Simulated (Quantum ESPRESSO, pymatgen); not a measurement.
# LaGa2: is the PBEsol cell converged?, part 2 of 2

The experiment: a structure determination of LaGa2 (Journal of the Less-Common Metals 64 185 1979; from the Crystallography Open Database) gives coordinates of symmetry P6/mmm and, in the standard setting, a = 4.3130 Å, c = 4.4150 Å; the temperature isn't stated. Of 2 other database entries left by a screen for date, conditions and known doubts (one for each paper, copies merged, outliers from papers on other subjects dropped), 2 agree within 0.3 % on the edges; their volumes differ by +0.1 to +0.3 %. The runs start from another database entry of the same phase, one of these (a = 4.3092 Å, c = 4.4251 Å). The calculations give a static lattice, without the thermal and zero-point expansion that the measured cell holds, so a cell somewhat smaller than measured can be the better one. The base settings aren't converged: a higher cutoff moves the PBEsol volume by +0.8 %. The base settings aren't converged: a denser mesh moves the PBEsol edges by up to 0.11 %. Before PBEsol is judged against this, how far do numerical settings move its result?

Plane-wave DFT relaxations.

So far. Step 4 (PBEsol, k-mesh 7×7×6): PBEsol, k-mesh 7×7×6: volume error -3.4 %, against -3.3 % for PBEsol; the edges move by 0.05 % at most. Step 5 (PBEsol, cutoff 408 eV): PBEsol, cutoff 408 eV: volume error -5.2 %, against -3.3 % for PBEsol; the edges move by 0.81 % at most.

### Step 6. PBEsol, k-mesh 12×12×10

Level of this step: DFT, PBEsol, plane waves, GBRV 1.5 ultrasoft potentials, scalar-relativistic, no spin, cell and ions relaxed at zero pressure, no thermal or zero-point expansion (Quantum ESPRESSO).

This run takes the base input with another k-mesh, to see whether the cell has converged in Brillouin-zone sampling.

Contents of pw.in:

```
&control
  calculation = 'vc-relax'
  pseudo_dir = './'
  outdir = './tmp'
  disk_io = 'none'
  tstress = .true.
  tprnfor = .true.
  forc_conv_thr = 3.89e-04
  etot_conv_thr = 1.0e-4
  nstep = 60
/
&system
  ibrav = 0
  nat = 3
  ntyp = 2
  ecutwfc = 40
  ecutrho = 240
  occupations = 'smearing'
  smearing = 'fd'
  degauss = 0.00367
/
&electrons
  conv_thr = 1.5e-08
  mixing_beta = 0.4
  electron_maxstep = 120
/
&ions
/
&cell
  press_conv_thr = 0.15
/
ATOMIC_SPECIES
  La 138.905 la_pbesol_v1.uspp.F.UPF
  Ga 69.723 ga_pbesol_v1.4.uspp.F.UPF
CELL_PARAMETERS angstrom
  4.30920000 0.00000000 0.00000000
  -2.15460000 3.73187667 0.00000000
  0.00000000 0.00000000 4.42510000
ATOMIC_POSITIONS crystal
  La 0.00000000 0.00000000 0.00000000
  Ga 0.66666667 0.33333333 0.50000000
  Ga 0.33333333 0.66666667 0.50000000
K_POINTS automatic
  12 12 10 0 0 0
```

On the command line:

```
> OMP_NUM_THREADS=1 mpirun -n 4 pw.x -nk 4 -in pw.in > pw.x.log
```

What it wrote:

```text
[banner, memory and clock lines left out]
Program PWSCF v.7.5 starts

          URL

     Message from routine setup:
     using ibrav=0 with symmetry is DISCOURAGED, use correct ibrav instead

     G-vector sticks info

     bravais-lattice index     =            0
     lattice parameter (alat)  =       8.1432  a.u.
     unit-cell volume          =     480.2237 (a.u.)^3
     number of atoms/cell      =            3
[...]
negative rho (up, down):  5.987E-02 0.000E+00
          total   stress  (Ry/bohr**3)                   (kbar)     P=        0.61
[...]
-0.00000000   0.00000406   0.00000000           -0.00        0.60        0.00
   0.00000000  -0.00000000   0.00000439            0.00       -0.00        0.65

     Message from routine punch:
     Nothing written, as per user request (disk_io='none')

     [... timings left out ...]
Note: The following floating-point exceptions are signalling: IEEE_UNDERFLOW_FLAG
[key lines of the parts left out:]
!    total energy              =    -932.33075978 Ry
the Fermi energy is    11.6625 ev
convergence has been achieved in  13 iterations
```

Run time: 5.4 min. Hardware: 4 MPI ranks of Arm Neoverse V1, shared host; peak memory 0.71 GiB.

Conventional cell: a = 4.2667 Å (-1.07 %), c = 4.3604 Å (-1.24 %); volume 22.915 Å³ an atom.

PBEsol, k-mesh 12×12×10: volume error -3.3 %, against -3.3 % for PBEsol; the edges move by 0.11 % at most.

### Step 7. PBEsol (QE, PseudoDojo)

Quantum ESPRESSO runs PBEsol again with another set of potentials, PseudoDojo 0.4.1 norm-conserving, and a cutoff of 1143 eV that wasn't tested.

Changes to pw.in since step 6:

```diff
@@ -15,4 +15,4 @@
   ntyp = 2
-  ecutwfc = 40
-  ecutrho = 240
+  ecutwfc = 84
+  ecutrho = 336
   occupations = 'smearing'
@@ -32,4 +32,4 @@
 ATOMIC_SPECIES
-  La 138.905 la_pbesol_v1.uspp.F.UPF
-  Ga 69.723 ga_pbesol_v1.4.uspp.F.UPF
+  La 138.905 La.upf
+  Ga 69.723 Ga.upf
 CELL_PARAMETERS angstrom
@@ -43,2 +43,2 @@
 K_POINTS automatic
-  12 12 10 0 0 0
+  9 9 8 0 0 0
```

What it wrote:

```text
[banner, memory and clock lines left out]
Program PWSCF v.7.5 starts

          URL

     Message from routine setup:
     using ibrav=0 with symmetry is DISCOURAGED, use correct ibrav instead

     G-vector sticks info

     bravais-lattice index     =            0
     lattice parameter (alat)  =       8.1432  a.u.
     unit-cell volume          =     480.2237 (a.u.)^3
     number of atoms/cell      =            3
[...]
0.00000000   0.00000000  -0.00000154            0.00        0.00       -0.23

     Message from routine punch:
     Nothing written, as per user request (disk_io='none')

     [... timings left out ...]
Note: The following floating-point exceptions are signalling: IEEE_UNDERFLOW_FLAG
Note: The following floating-point exceptions are signalling: IEEE_UNDERFLOW_FLAG
Note: The following floating-point exceptions are signalling: IEEE_UNDERFLOW_FLAG
Note: The following floating-point exceptions are signalling: IEEE_UNDERFLOW_FLAG
[key lines of the parts left out:]
!    total energy              =    -375.78872970 Ry
the Fermi energy is    11.4153 ev
convergence has been achieved in  11 iterations
```

The job ended after 5.7 min (4 MPI ranks; peak memory 0.46 GiB; 23 min of CPU time).

Conventional cell: a = 4.2722 Å (-0.95 %), c = 4.3793 Å (-0.81 %); volume 23.074 Å³ an atom.

PBEsol (QE, PseudoDojo): volume error -2.7 %, against -3.3 % for PBEsol; the edges move by 0.33 % at most; the base run's own cutoff isn't converged, which accounts for much of it.

### Step 8. Side by side

| run | Δa (%) | Δc (%) | c/a | ΔV (%) | wall time |
| --- | --- | --- | --- | --- | --- |
| PBEsol | -1.12 | -1.13 | 1.0235 | -3.3 | 3 min |
| PBEsol, cutoff 735 eV | -0.93 | -0.75 | 1.0255 | -2.6 | 4.2 min |
| PBEsol, k-mesh 7×7×6 | -1.16 | -1.08 | 1.0244 | -3.4 | 1.8 min |
| PBEsol, k-mesh 12×12×10 | -1.07 | -1.24 | 1.0220 | -3.3 | 5.4 min |
| PBEsol (QE, PseudoDojo) | -0.95 | -0.81 | 1.0251 | -2.7 | 5.7 min |

The measured c/a is 1.0236. Quantum ESPRESSO times are on 4 MPI ranks of Arm Neoverse V1, shared host.

### Step 9. Outcome

```yaml
measured_volume: 23.708 Å³ an atom
pbesol_base_settings: 22.918 Å³ an atom (-3.3 %)
range_over_the_runs_of_the_table: -3.4 to -2.6 %
```

In words: Among the runs of the table, settings and potentials move the PBEsol volume by 0.7 points at most (PBEsol, cutoff 735 eV) and single edges by 0.38 %, against a volume error of -3.3 % in the base run. A denser mesh and a higher cutoff move no edge by more than 0.38 %, so the base run isn't converged beyond that, and a plateau wasn't shown. With other potentials the volume differs by +0.7 points (PBEsol (QE, PseudoDojo)); against the run at the higher cutoff the differences are -0.1 points. For PBEsol (QE, PseudoDojo), the base run's own cutoff isn't converged, which accounts for much of it. Thermal and zero-point motion add to the measured volume, from a few tenths of a percent in stiff or open networks to a few percent in soft salts, soft metals and crystals of the lightest elements. A static lattice lacks it, so the fair target lies below the measured volume, by an amount that wasn't calculated. The other entries differ from the reference by up to 0.3 % in volume. The series held 9 more runs that this account leaves out, of which 2 used unsound settings on purpose. Their results may lie outside the ranges given here.

[Logs are printed without paths, hosts, clocks, repeated set-up lines and the standing remarks that a program may print on its own settings, such as how far it seeks lower states.]

[Hosts, paths, dates, database ids (printed as entryN), source tags and the programs' standing remarks are cut or masked in the printed files.]

[Quantum ESPRESSO's closing line is left out.]
